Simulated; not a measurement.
# MgS (F-43m): V_S-H, q = +1

One charge state (+1) of a complex in MgS (F-43m), run in a cell of 54 host atoms with 1 S taken out and 1 H put in.

Calculated with an electronic-structure code; plane-wave PAW DFT, r2SCAN; relaxation and single points of a defect supercell at fixed charge in a uniform background.

## Step 1: The starting structure

The cell holds 54 atoms: 27 Mg, 26 S and 1 H. Cell: a = 12.014 Å, b = 12.014 Å, c = 12.014 Å, α = 60.0°, β = 60.0°, γ = 60.0°. It derives from MgS (space group F-43m). Nearest the centre at fractional (0.417, 0.417, 0.417): H54 at 0.75 Å, Mg44 at 2.45 Å, Mg32 at 2.45 Å, Mg28 at 2.45 Å, Mg27 at 2.45 Å, S43 at 4.00 Å, S31 at 4.00 Å, S29 at 4.00 Å. The cell carries charge +1.

The host's dielectric constants go in as inputs: 4.14 for the electrons alone, 6.73 with the ions, computed on the host (DFPT, PBEsol, on the r2SCAN cell), and a cell off the functional's own equilibrium shifts the ionic part.

The cell's shortest repeat is 12.0 Å.

The run is spin-polarised, with the moment locked to 2 μB.

## Step 2: Relaxing the atoms, r2SCAN

Each atom starts 0.05 Å or so off its site in a random direction: a symmetric start keeps its symmetry, and would miss off-centre moves and Jahn–Teller distortions. Forces are taken at one point at (¼, ¼, ¼). The cell holds 1 electron fewer than the neutral one, with a uniform background that keeps it neutral on the whole. The moment is locked at 2 μB to get this spin state; other moments, where tried, are runs of their own.

File qp1_M2.relax/input.yaml:

```yaml
crystal:
  lattice:
    - [0.0, 8.49516063, 8.49516063]
    - [8.49516063, 0.0, 8.49516063]
    - [8.49516063, 8.49516063, 0.0]
  atoms:
    - { symbol: Mg, position: [0.0, 0.0, 0.0] }
    - { symbol: S, position: [0.08333333, 0.08333333, 0.08333333] }
    - { symbol: Mg, position: [0.0, 0.0, 0.33333333] }
    - { symbol: S, position: [0.08333333, 0.08333333, 0.41666667] }
    - { symbol: Mg, position: [0.0, 0.0, 0.66666667] }
    - { symbol: S, position: [0.08333333, 0.08333333, 0.75] }
    - { symbol: Mg, position: [0.0, 0.33333333, 0.0] }
    - { symbol: S, position: [0.08333333, 0.41666667, 0.08333333] }
    - { symbol: Mg, position: [0.0, 0.33333333, 0.33333333] }
    - { symbol: S, position: [0.08333333, 0.41666667, 0.41666667] }
    - { symbol: Mg, position: [0.0, 0.33333333, 0.66666667] }
    - { symbol: S, position: [0.08333333, 0.41666667, 0.75] }
    - { symbol: Mg, position: [0.0, 0.66666667, 0.0] }
    - { symbol: S, position: [0.08333333, 0.75, 0.08333333] }
    - { symbol: Mg, position: [0.0, 0.66666667, 0.33333333] }
    - { symbol: S, position: [0.08333333, 0.75, 0.41666667] }
    - { symbol: Mg, position: [0.0, 0.66666667, 0.66666667] }
    - { symbol: S, position: [0.08333333, 0.75, 0.75] }
    - { symbol: Mg, position: [0.33333333, 0.0, 0.0] }
    - { symbol: S, position: [0.41666667, 0.08333333, 0.08333333] }
    - { symbol: Mg, position: [0.33333333, 0.0, 0.33333333] }
    - { symbol: S, position: [0.41666667, 0.08333333, 0.41666667] }
    - { symbol: Mg, position: [0.33333333, 0.0, 0.66666667] }
    - { symbol: S, position: [0.41666667, 0.08333333, 0.75] }
    - { symbol: Mg, position: [0.33333333, 0.33333333, 0.0] }
    - { symbol: S, position: [0.41666667, 0.41666667, 0.08333333] }
    - { symbol: Mg, position: [0.33333333, 0.33333333, 0.33333333] }
    - { symbol: Mg, position: [0.33333333, 0.33333333, 0.66666667] }
    - { symbol: S, position: [0.41666667, 0.41666667, 0.75] }
    - { symbol: Mg, position: [0.33333333, 0.66666667, 0.0] }
    - { symbol: S, position: [0.41666667, 0.75, 0.08333333] }
    - { symbol: Mg, position: [0.33333333, 0.66666667, 0.33333333] }
    - { symbol: S, position: [0.41666667, 0.75, 0.41666667] }
    - { symbol: Mg, position: [0.33333333, 0.66666667, 0.66666667] }
    - { symbol: S, position: [0.41666667, 0.75, 0.75] }
    - { symbol: Mg, position: [0.66666667, 0.0, 0.0] }
    - { symbol: S, position: [0.75, 0.08333333, 0.08333333] }
    - { symbol: Mg, position: [0.66666667, 0.0, 0.33333333] }
    - { symbol: S, position: [0.75, 0.08333333, 0.41666667] }
    - { symbol: Mg, position: [0.66666667, 0.0, 0.66666667] }
    - { symbol: S, position: [0.75, 0.08333333, 0.75] }
    - { symbol: Mg, position: [0.66666667, 0.33333333, 0.0] }
    - { symbol: S, position: [0.75, 0.41666667, 0.08333333] }
    - { symbol: Mg, position: [0.66666667, 0.33333333, 0.33333333] }
    - { symbol: S, position: [0.75, 0.41666667, 0.41666667] }
    - { symbol: Mg, position: [0.66666667, 0.33333333, 0.66666667] }
    - { symbol: S, position: [0.75, 0.41666667, 0.75] }
    - { symbol: Mg, position: [0.66666667, 0.66666667, 0.0] }
    - { symbol: S, position: [0.75, 0.75, 0.08333333] }
    - { symbol: Mg, position: [0.66666667, 0.66666667, 0.33333333] }
    - { symbol: S, position: [0.75, 0.75, 0.41666667] }
    - { symbol: Mg, position: [0.66666667, 0.66666667, 0.66666667] }
    - { symbol: S, position: [0.75, 0.75, 0.75] }
    - { symbol: H, position: [0.391223, 0.391223, 0.492998] }
  host:
    repeats: [3, 3, 3]
    atoms:
      - { symbol: Mg, position: [0.0, 0.0, 0.0] }
      - { symbol: S, position: [0.25, 0.25, 0.25] }
total_charge: 1
basis:
  ecutwfc: 500
  xc_grid: 2
hamiltonian:
  xc: r2scan
  pseudopotentials: { kind: paw, paw: { folder: soft_1 } }
kpoints:
  mp_grid: { grid: [1, 1, 1], shift: [0.25, 0.25, 0.25] }
magnetization:
  spin_polarized: true
  initial_magnetization: 2
  spin_locking: { lock_magnetization: hard }
scf:
  occupations: { method: fixed }
  max_iter: 100
output:
  forces: true
  charged_corrections:
    epsilon: 4.14
    static_epsilon: 6.73
    defect_position: [0.416667, 0.416667, 0.416667]
relax:
  f_tol: 0.02
  max_steps: 80
  random_displacement: { amplitude: 0.05, seed: 5632 }
checkpoint:
  write: "../qp1_M2.relax.run"
  compress: false
  write_wavefunctions: true
  write_every: 100000
```

Command:

```
$ dft run input.yaml --threads 4 --pin off --max-ram 15073MiB --backend cpu --events-out ev --progress --plain --runs-dir out
```

Numbers of over 12 decimals in the logs are rounded to 6 here.

Log:

```text
[... repeated set-up lines and file paths are left out, and long positions are rounded to six places ...]
Warning: This run holds its total moment fixed (magnetization.spin_locking.lock_magnetization: hard) and mixes its density by anderson or broyden (scf.mixing.algorithm, typed or taken by auto). [...]
Engine: dft, x86_64-unknown-linux-gnu
Pseudopotentials: kind: paw
Pseudopotential: Mg, paw, valence charge 10, recommended cutoff 500 eV (meta_gga), soft_1/Mg.paw
Pseudopotential: S, paw, valence charge 6, recommended cutoff 500 eV (meta_gga), soft_1/S.paw
Pseudopotential: H, paw, valence charge 1, recommended cutoff 500 eV (meta_gga), soft_1/H.paw
Functional definition: r2SCAN
  parameter k0 = 0.174
  parameter k1 = 0.065
  parameter a1 = 4.9479
  exchange = r2scan_x(k0 = k0, k1 = k1, a1 = a1)
  correlation = r2scan_c
Crystal: 54 atoms, lattice volume = 1226.153 Å³
Basis set: ecut = 500 eV, 30923 PW (Γ), exchange–correlation on 180×180×180 points (8 copies of the dense FFT grid, shifted against one another)
Bands: 268, of which v1, the nominal top of the filled ones, is band 213 counted from 1 (212 counted from 0)
Symmetry: 1 space group operations
k-points: 1
Non-local potential: Mg, projectors of the file, l = 0: 3, l = 1: 2, l = 2: 1
Non-local potential: S, projectors of the file, l = 0: 2, l = 1: 2, l = 2: 1
Non-local potential: H, projectors of the file, l = 0: 2, l = 1: 1
PAW form: soft (Blöchl's): semilocal exchange-correlation on the pseudo side does not see the compensation charge
PAW frozen core: Mg, regenerated for the run's functional (the file was generated under x = pbe(κ = 0.804, μ = 0.219515), c = pbe(β = 0.066725))
PAW frozen core: S, regenerated for the run's functional (the file was generated under x = pbe(κ = 0.804, μ = 0.219515), c = pbe(β = 0.066725))
PAW one-centre angular grid: Mg, 302 points (default); XC on 224 Gauss nodes
PAW one-centre angular grid: S, 302 points (default); XC on 160 Gauss nodes
PAW one-centre angular grid: H, 302 points (default); XC on 160 Gauss nodes
Initial density: superposition of atomic densities (chi_scale 0.1, normalization cell, long waves kept (reshape's long-wave potential 0.18 eV rms))
Starting moments: Σ|m| = 2 μB on 54 of 54 sites
Initial wavefunctions: pseudopotential atomic-orbital guess
Functional: x = r2scan, c = r2scan; τ floored in thin density (d = 2e-4 eV/Å³)
SCF iter   1: F=—  HF=-75662.974117 eV  |F-HF|=—  |Δ(HF+E_count)|=         —  Δρ=2.38e-2 (↑2.03e-2 ↓2.38e-2)  dr2=2.05e1  dr2_τ=9.13e-2  dr2_m=1.12e-1  M=2.000 μB ∫|m|=2.016 μB  β_m=1.20  ethr=3.10e-3  ⟨swp⟩=5.0  Hψ=1558  notcnv=0  defer=96
preconditioner: auto → Resta (q_TF=auto, 2.288 Å⁻¹)  ε∞=3.1  [insulator: Δε(μ)=0.035 eV  Ē_g=10.480 eV  n_scr=258 (ndim 8)  ℏωp=15.3 eV  f_vac=0.000  ε∞_Penn≈3.1]
spin=Collinear: Resta preconditioning applied to the charge; magnetization (m = ρ↑ − ρ↓) channel mixes plain (no charge-response kernel on spin).
SCF iter   2: F=—  HF=-75662.886088 eV  |F-HF|=—  |Δ(HF+E_count)|=   8.80e-2  Δρ=1.57e-2 (↑1.57e-2 ↓1.48e-2)  dr2=1.07e1  dr2_τ=3.39e-2  dr2_m=4.64e-3  M=2.000 μB ∫|m|=2.173 μB  β_m=1.20  ethr=3.10e-3  ⟨swp⟩=3.0  Hψ=746  notcnv=0  defer=101  κ⁻¹=1.0e0(r=1)
SCF iter   3: F=—  HF=-75664.141695 eV  |F-HF|=—  |Δ(HF+E_count)|=    1.26e0  Δρ=4.51e-3 (↑4.20e-3 ↓4.51e-3)  dr2=9.08e-1  dr2_τ=1.59e-2  dr2_m=3.77e-2  M=2.000 μB ∫|m|=2.227 μB  β_m=1.20  ethr=2.52e-3  ⟨swp⟩=3.0  Hψ=836  notcnv=0  defer=105  κ⁻¹=3.9e-2(r=2)
SCF iter   4: F=—  HF=-75664.566670 eV  |F-HF|=—  |Δ(HF+E_count)|=   4.25e-1  Δρ=3.17e-3 (↑2.83e-3 ↓3.17e-3)  dr2=4.51e-1  dr2_τ=2.38e-3  dr2_m=2.84e-3  M=2.000 μB ∫|m|=2.156 μB  β_m=1.20  ethr=2.13e-4  ⟨swp⟩=2.5  Hψ=740  notcnv=0  defer=106  κ⁻¹=1.1e-2(r=3)
SCF iter   5: F=—  HF=-75664.643729 eV  |F-HF|=—  |Δ(HF+E_count)|=   7.71e-2  Δρ=1.85e-3 (↑1.50e-3 ↓1.85e-3)  dr2=1.46e-1  dr2_τ=1.17e-3  dr2_m=8.02e-3  M=2.000 μB ∫|m|=2.175 μB  β_m=1.20  ethr=1.06e-4  ⟨swp⟩=3.5  Hψ=634  notcnv=0  defer=106  κ⁻¹=7.6e-3(r=4)
SCF iter   6: F=—  HF=-75664.667266 eV  |F-HF|=—  |Δ(HF+E_count)|=   2.35e-2  Δρ=1.23e-3 (↑1.06e-3 ↓1.23e-3)  dr2=8.56e-2  dr2_τ=3.52e-4  dr2_m=1.29e-3  M=2.000 μB ∫|m|=2.162 μB  β_m=1.20  ethr=3.42e-5  ⟨swp⟩=2.0  Hψ=448  notcnv=0  defer=106  κ⁻¹=1.7e-3(r=5)
SCF iter   7: F=—  HF=-75664.675004 eV  |F-HF|=—  |Δ(HF+E_count)|=   7.74e-3  Δρ=8.92e-4 (↑5.09e-4 ↓8.92e-4)  dr2=2.79e-2  dr2_τ=1.38e-4  dr2_m=2.03e-3  M=2.000 μB ∫|m|=2.151 μB  β_m=1.20  ethr=2.01e-5  ⟨swp⟩=3.0  Hψ=586  notcnv=0  defer=106  κ⁻¹=4.8e-4(r=6)
SCF iter   8: F=—  HF=-75664.679159 eV  |F-HF|=—  |Δ(HF+E_count)|=   4.15e-3  Δρ=9.40e-4 (↑3.89e-4 ↓9.40e-4)  dr2=2.53e-2  dr2_τ=8.48e-5  dr2_m=1.83e-3  M=2.000 μB ∫|m|=2.143 μB  β_m=1.20  ethr=6.54e-6  ⟨swp⟩=2.0  Hψ=531  notcnv=0  defer=106  κ⁻¹=4.7e-4(r=7)
SCF iter   9: F=—  HF=-75664.681235 eV  |F-HF|=—  |Δ(HF+E_count)|=   2.08e-3  Δρ=9.14e-4 (↑3.88e-4 ↓9.14e-4)  dr2=2.55e-2  dr2_τ=7.75e-5  dr2_m=1.40e-3  M=2.000 μB ∫|m|=2.142 μB  β_m=1.20  ethr=5.95e-6  ⟨swp⟩=2.0  Hψ=531  notcnv=0  defer=106  κ⁻¹=3.7e-5(r=8)
SCF iter  10: F=—  HF=-75664.681371 eV  |F-HF|=—  |Δ(HF+E_count)|=   1.37e-4  Δρ=6.94e-4 (↑2.99e-4 ↓6.94e-4)  dr2=1.66e-2  dr2_τ=5.95e-5  dr2_m=9.17e-4  M=2.000 μB ∫|m|=2.130 μB  β_m=1.20  ethr=5.95e-6  ⟨swp⟩=3.0  Hψ=578  notcnv=0  defer=106  κ⁻¹=3.7e-5(r=8)
SCF iter  11: F=—  HF=-75664.680803 eV  |F-HF|=—  |Δ(HF+E_count)|=   5.68e-4  Δρ=3.34e-4 (↑2.66e-4 ↓3.34e-4)  dr2=7.63e-3  dr2_τ=2.62e-5  dr2_m=2.67e-4  M=2.000 μB ∫|m|=2.143 μB  β_m=1.20  ethr=3.89e-6  ⟨swp⟩=3.0  Hψ=642  notcnv=0  defer=106  κ⁻¹=5.6e-4(r=8)
SCF iter  12: F=—  HF=-75664.681814 eV  |F-HF|=—  |Δ(HF+E_count)|=   1.01e-3  Δρ=4.39e-4 (↑1.46e-4 ↓4.39e-4)  dr2=5.03e-3  dr2_τ=3.25e-5  dr2_m=6.86e-4  M=2.000 μB ∫|m|=2.152 μB  β_m=1.20  ethr=1.79e-6  ⟨swp⟩=2.0  Hψ=667  notcnv=0  defer=106  κ⁻¹=5.3e-4(r=8)
SCF iter  13: F=—  HF=-75664.682557 eV  |F-HF|=—  |Δ(HF+E_count)|=   7.43e-4  Δρ=3.68e-4 (↑1.04e-4 ↓3.68e-4)  dr2=3.06e-3  dr2_τ=1.41e-5  dr2_m=4.11e-4  M=2.000 μB ∫|m|=2.147 μB  β_m=1.20  ethr=1.18e-6  ⟨swp⟩=2.0  Hψ=632  notcnv=0  defer=106  κ⁻¹=9.8e-4(r=8)
SCF iter  14: F=—  HF=-75664.682889 eV  |F-HF|=—  |Δ(HF+E_count)|=   3.32e-4  Δρ=1.64e-4 (↑8.91e-5 ↓1.64e-4)  dr2=6.43e-4  dr2_τ=4.34e-6  dr2_m=7.46e-5  M=2.000 μB ∫|m|=2.150 μB  β_m=1.20  ethr=7.18e-7  ⟨swp⟩=2.0  Hψ=636  notcnv=0  defer=106  κ⁻¹=8.0e-4(r=8)
SCF iter  15: F=—  HF=-75664.683116 eV  |F-HF|=—  |Δ(HF+E_count)|=   2.28e-4  Δρ=1.01e-4 (↑6.62e-5 ↓1.01e-4)  dr2=3.25e-4  dr2_τ=2.03e-6  dr2_m=2.36e-5  M=2.000 μB ∫|m|=2.152 μB  β_m=1.20  ethr=1.51e-7  ⟨swp⟩=2.0  Hψ=653  notcnv=0  defer=106  κ⁻¹=8.1e-4(r=8)
[...]
SCF iter   9: F=—  HF=-75665.668390 eV  |F-HF|=—  |Δ(HF+E_count)|=   1.29e-5  Δρ=1.56e-5 (↑8.17e-6 ↓1.56e-5)  dr2=6.11e-6  dr2_τ=2.75e-8  dr2_m=5.44e-7  M=2.000 μB ∫|m|=2.162 μB  β_m=1.20  ethr=7.34e-9  ⟨swp⟩=2.5  Hψ=863  notcnv=0  defer=93  κ⁻¹=6.2e-4(r=8)
SCF iter  10: F=—  HF=-75665.668392 eV  |F-HF|=—  |Δ(HF+E_count)|=   1.87e-6  Δρ=7.96e-6 (↑5.52e-6 ↓7.96e-6)  dr2=2.54e-6  dr2_τ=1.02e-8  dr2_m=8.55e-8  M=2.000 μB ∫|m|=2.162 μB  β_m=1.20  ethr=1.43e-9  ⟨swp⟩=2.0  Hψ=653  notcnv=0  defer=93  κ⁻¹=2.5e-4(r=8)
SCF iter  11: F=—  HF=-75665.668392 eV  |F-HF|=—  |Δ(HF+E_count)|=   3.58e-7  Δρ=6.06e-6 (↑3.95e-6 ↓6.06e-6)  dr2=1.01e-6  dr2_τ=3.93e-9  dr2_m=6.22e-8  M=2.000 μB ∫|m|=2.162 μB  β_m=1.20  ethr=5.96e-10  ⟨swp⟩=2.0  Hψ=601  notcnv=0  defer=93  κ⁻¹=2.3e-4(r=8)
SCF iter  12: F=—  HF=-75665.668392 eV  |F-HF|=—  |Δ(HF+E_count)|=   3.57e-7  Δρ=3.51e-6 (↑1.64e-6 ↓3.51e-6)  dr2=6.00e-7  dr2_τ=3.30e-9  dr2_m=2.79e-8  M=2.000 μB ∫|m|=2.162 μB  β_m=1.20  ethr=2.36e-10  ⟨swp⟩=2.0  Hψ=653  notcnv=0  defer=93  κ⁻¹=4.6e-5(r=8)
SCF iter  13: F=—  HF=-75665.668392 eV  |F-HF|=—  |Δ(HF+E_count)|=   1.59e-9  Δρ=1.49e-6 (↑1.07e-6 ↓1.49e-6)  dr2=1.13e-7  dr2_τ=6.35e-10  dr2_m=4.93e-9  M=2.000 μB ∫|m|=2.162 μB  β_m=1.20  ethr=1.41e-10  ⟨swp⟩=2.0  Hψ=594  notcnv=0  defer=93  κ⁻¹=5.2e-4(r=8)
SCF iter  14: F=—  HF=-75665.668392 eV  |F-HF|=—  |Δ(HF+E_count)|=   1.25e-8  Δρ=1.31e-6 (↑6.80e-7 ↓1.31e-6)  dr2=4.77e-8  dr2_τ=4.01e-10  dr2_m=4.76e-9  M=2.000 μB ∫|m|=2.162 μB  β_m=1.20  ethr=2.35e-11  ⟨swp⟩=3.5  Hψ=1353  notcnv=0  κ⁻¹=1.8e-4(r=8)
SCF iter  15: F=-75665.668392 eV  HF=-75665.668392 eV  |F-HF|=3.03e-9  |Δ(HF+E_count)|=   1.62e-8  Δρ=4.46e-7 (↑3.79e-7 ↓4.46e-7)  dr2=7.01e-9  dr2_τ=5.49e-11  dr2_m=4.18e-10  M=2.000 μB ∫|m|=2.162 μB  ethr=1.12e-11  ⟨swp⟩=3.5  Hψ=1360  notcnv=0
SCF 13 converged in 15 iterations: F = -75665.668392 eV  dr2 = 7.01e-9
relax step  13: F+E_penalty+E_count = -75665.66839231 eV  Δ(F+E_penalty+E_count) = -9.391e-4 eV  max|allowed force component| = 6.812e-3 eV/Å  Δτ_max = 0.0094 Å  (15 SCF iters, accepted)
NSCF: frozen V_eff on 1 k-points
the band table was solved once a step of the walk had ended and its energy, with any forces and stress, was formed, with the checks that follow a solve (2621 applications of the Hamiltonian). They found nothing against the state; [...]
iter 1 solved again at ethr=1.64e-12 eV; its pass at ethr=3.10e-3 eV (dr2=6.98e-9 eV) is discarded
SCF iter   1: F=—  HF=-75665.668392 eV  |F-HF|=—  |Δ(HF+E_count)|=         —  Δρ=4.45e-7 (↑3.79e-7 ↓4.45e-7)  dr2=7.01e-9  dr2_τ=5.51e-11  dr2_m=4.12e-10  M=2.000 μB ∫|m|=2.162 μB  β_m=1.20  ethr=1.64e-12  ⟨swp⟩=2.0  Hψ=1918  notcnv=0
SCF iter   2: F=-75665.668392 eV  HF=-75665.668392 eV  |F-HF|=2.10e-9  |Δ(HF+E_count)|=   2.78e-9  Δρ=3.23e-7 (↑2.67e-7 ↓3.23e-7)  dr2=3.68e-9  dr2_τ=2.15e-11  dr2_m=7.10e-11  M=2.000 μB ∫|m|=2.162 μB  ethr=1.64e-12  ⟨swp⟩=2.0  Hψ=968  notcnv=0
SCF 14 converged in 2 iterations: F = -75665.668392 eV  dr2 = 3.68e-9
NSCF: frozen V_eff on 1 k-points
the band table was solved once a step of the walk had ended and its energy, with any forces and stress, was formed, with the checks that follow a solve (1781 applications of the Hamiltonian). They found nothing against the state; [...]
SCF converged after 2 iterations
Stability not checked: this state was not tested for a lower state beside it, because the mixer in use, unlike msr1, does not test its closes by its own steps (another_mixer; see scf.mixing.algorithm and scf.lower_state_search)
Magnetization: 2.0000 μB (214.0000 up, 212.0000 down)
Absolute magnetization: 2.1546 μB (∫|ρ↑−ρ↓|, with the PAW one-centre terms)
Spin contamination: 0.0049 ħ² per cell (⟨S²⟩ above its minimum at these occupations)
Per-site moments (μB) at R_I (Å): [(0.000979961, 1.008545), (0.022790, 1.008545), (0.00178662, 1.009190), [... 51 left out ...]
Free energy (F): -75665.668392 eV
Harris-Foulkes:  -75665.668392 eV  (|F-HF|=2.10e-9)
Internal energy: -75665.668392 eV  (E = F + TS)
E sigma→0 (E₀):  -75665.668392 eV
Fermi energy:    4.004932 (↑ 5.322230, ↓ 2.649203) eV
--- Per-component energies (eV) ---
  E_band       = -10522.477754
  E_kinetic    = 4664.640291
  E_local      = -53651.443226  (includes V_loc(G=0)·N_el)
  E_nonlocal   = 6156.550071
  E_hartree    = 18659.714122
  E_xc         = -2883.407052
  E_vxc        = -3321.188140  (∫ρ·V_xc dr)
  E_paw        = -24278.188930  (= ΣΔE_a)
  E_vpaw       = -1864.393949  (= ΣTr[D̂ρ^β])
  E_aug_tail   = -0.000631  (compensation charges beyond the density's cutoff)
  E_vtau       = 173.929604  (kinetic-family band-sum trace: ∫τ·v_τ [+ j·A + Jᵃ·Aᵃ] dr)
  E_ewald      = -24329.971483
  E_core_change = -3.561552  (= ΣΔE_core)
  E_smearing   = -0.000000  (= −TS)
  E_closure    = -0.000000  (closes the sum)
  E_deformation_potential = 10.281317  (in the stress; not in F)
  Σ components = -75665.668392   (vs F -75665.668392, Δ=0.00e0)
--- Forces (eV/Å), atoms counted from 1 ---
  atom   1  Mg     0.00002661    -0.00103582     0.00089443
  atom   2  S      0.00190526    -0.00074976    -0.00079869
  [... 23 atoms left out ...]
  atom  26  S      0.00351812    -0.00076182     0.00036329
  atom  27  Mg    -0.00105147     0.00267860     0.00141864
  atom  28  Mg    -0.00004580    -0.00150253    -0.00049282
  atom  29  S      0.00148588     0.00106041    -0.00114309
  [... 1 atom left out ...]
  atom  31  S      0.00056237     0.00003162    -0.00133486
  atom  32  Mg     0.00265520     0.00013157     0.00205343
  [... 6 atoms left out ...]
  atom  39  S      0.00004390    -0.00024054    -0.00245525
  [... 3 atoms left out ...]
  atom  43  S      0.00018085    -0.00087138    -0.00101460
  atom  44  Mg    -0.00064635    -0.00157188    -0.00179881
  [... 9 atoms left out ...]
  atom  54  H     -0.00214104     0.00641801    -0.00377008
  max |Σ_I F_I| component: 3.39e-2 eV/Å
--- Charged-cell corrections in eV (Makov–Payne, q = +1.000 e, ε = 6.730) ---
  F (periodic)     = -75665.668392  (uncorrected; the corrections below are reported, never added to it)
  E_corr1          = +0.288690  (monopole, q²α_M/2εL)
  F Makov-Payne    = -75665.379703  (F + E_corr1; no measured alignment; for a localised charge, not one spread in a band: unchecked)
  no potential alignment in this run, which stands beside a crystal: run the host's input off dft write-host-input, and read the two finished runs by dft place-levels (neither reads a slab, a wire or a sheet, whose cell leaves a vacuum)
--- Band table (eV) ---
  k-point 0 ↑: bands = ["-74.1085", "-74.0533", "-73.9783", "-73.9657", [... 260 left out ...] "10.9445", "10.9465", "10.9909", "11.0770"]
  k-point 0 ↓: bands = ["-74.0890", "-74.0297", "-73.9777", "-73.9655", [... 260 left out ...] "10.9747", "10.9928", "11.0370", "11.1069"]
--- Relaxed structure (13 steps of the walk, 11 accepted, 0 SCFs on fresh bases) ---
  F+E_penalty+E_count = -75665.66839231 eV   max|allowed force component| = 6.812e-3 eV/Å
  atoms:
    - { symbol: Mg, position: [-0.001922, 0.001692, 0.000359] }
    - { symbol: S, position: [0.080964, 0.085395, 0.083017] }
    [... 23 atoms left out ...]
    - { symbol: S, position: [0.416123, 0.419232, 0.079023] }
    - { symbol: Mg, position: [0.325476, 0.356259, 0.327714] }
    - { symbol: Mg, position: [0.354412, 0.327902, 0.659293] }
    - { symbol: S, position: [0.418607, 0.418314, 0.752543] }
    [... 1 atom left out ...]
    - { symbol: S, position: [0.416382, 0.751905, 0.078346] }
    - { symbol: Mg, position: [0.325242, 0.657860, 0.326833] }
    [... 6 atoms left out ...]
    - { symbol: S, position: [0.748648, 0.080153, 0.419604] }
    [... 3 atoms left out ...]
    - { symbol: S, position: [0.742519, 0.413074, 0.099300] }
    - { symbol: Mg, position: [0.657027, 0.328519, 0.356136] }
    [... 9 atoms left out ...]
    - { symbol: H, position: [0.478317, 0.361822, 0.480454] }
```

Run time: 17 min. Hardware: 4 threads of Intel Xeon Platinum 8259CL at 2.50GHz (Skylake/Cascade Lake), shared host; peak memory 5 GiB.

(Continued in part 2 of 2.)

[Logs are printed without paths, hosts, clocks, repeated set-up lines and the standing remarks that a program may print on its own settings, such as how far it seeks lower states.]

[Hosts, paths, dates, database ids (printed as entryN), source tags and the programs' standing remarks are cut or masked in the printed files.]

[A defect's name tells the site on which it was built; relaxed atoms can leave that site.]

[For some hosts the program warned that the k-mesh of the response run may be too coarse for force constants and the static dielectric constant; such warnings are not shown here.]
